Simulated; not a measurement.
Computed results, one entry a study.

```xyz
2
Lattice="0.000 3.066 3.066 3.066 0.000 3.066 3.066 3.066 0.000" Properties=species:S:1:pos:R:3 pbc="T T T" subject="HgSe (F-43m): phonons and vibrational spectra" method="DFT PBEsol, scalar-relativistic, plane waves, PAW; PAW set soft_1" program="unnamed code" settings_of_one_run="cutoff 420 eV, 12×12×12 k-mesh, 4×4×4 q-mesh, Methfessel-Paxton occupations, smearing width 0.2 eV, PAW set soft 1" cost="2 runs, 9 min in all on 4 threads of Arm Neoverse V1, shared host (the runs of this entry)" notes="The program’s warnings: phonon interpolation lacks dipole term, phonon interpolation lacks quadrupole term and unresolved pair at count. Where the functional closes the gap at Γ, the partly filled states at that one point of a Γ-centred mesh soften the zone-centre modes by up to a few per cent. With no gap, or one that is small against the smearing, the frequencies hang on the k mesh and the smearing, most of all near Kohn anomalies. A semilocal functional can close a gap that the real compound would have, so the metallic treatment may be an artefact of the level. Spin-orbit coupling is left out, which can matter for the heavy elements here. The PAW files were made for PBE and serve the other functionals too. These are harmonic frequencies at zero temperature: anharmonic shifts, linewidths and thermal expansion are left out." space_group_within_0p01_a="F-43m" volume_per_atom="28.8 Å³" electronic_character="no gap on this mesh" highest_optical_mode_at_the_zone_centre_no_lo_to_term="124 cm⁻¹" lowest_optical_zone_centre_mode="124 cm⁻¹" lowest_mode_on_the_q_mesh_acoustic_modes_at_gamma_apart="17.8 cm⁻¹" highest_frequency_on_the_path_or_at_a_solved_wavevector="178 cm⁻¹" zero_point_energy_per_atom="18.9 meV" heat_capacity_at_300_k="24.3 J/(mol atoms K)" vibrational_entropy_at_300_k="50.6 J/(mol atoms K)" debye_temperature_second_moment="221 K" imaginary_modes_on_the_4x4x4_q_mesh="none"
Hg    0.000    0.000    0.000
Se    1.533    1.533    1.533
```

[Logs are printed without paths, hosts, clocks, repeated set-up lines and the standing remarks that a program may print on its own settings, such as how far it seeks lower states.]

[Hosts, paths, dates, database ids (printed as entryN), source tags and the programs' standing remarks are cut or masked in the printed files.]
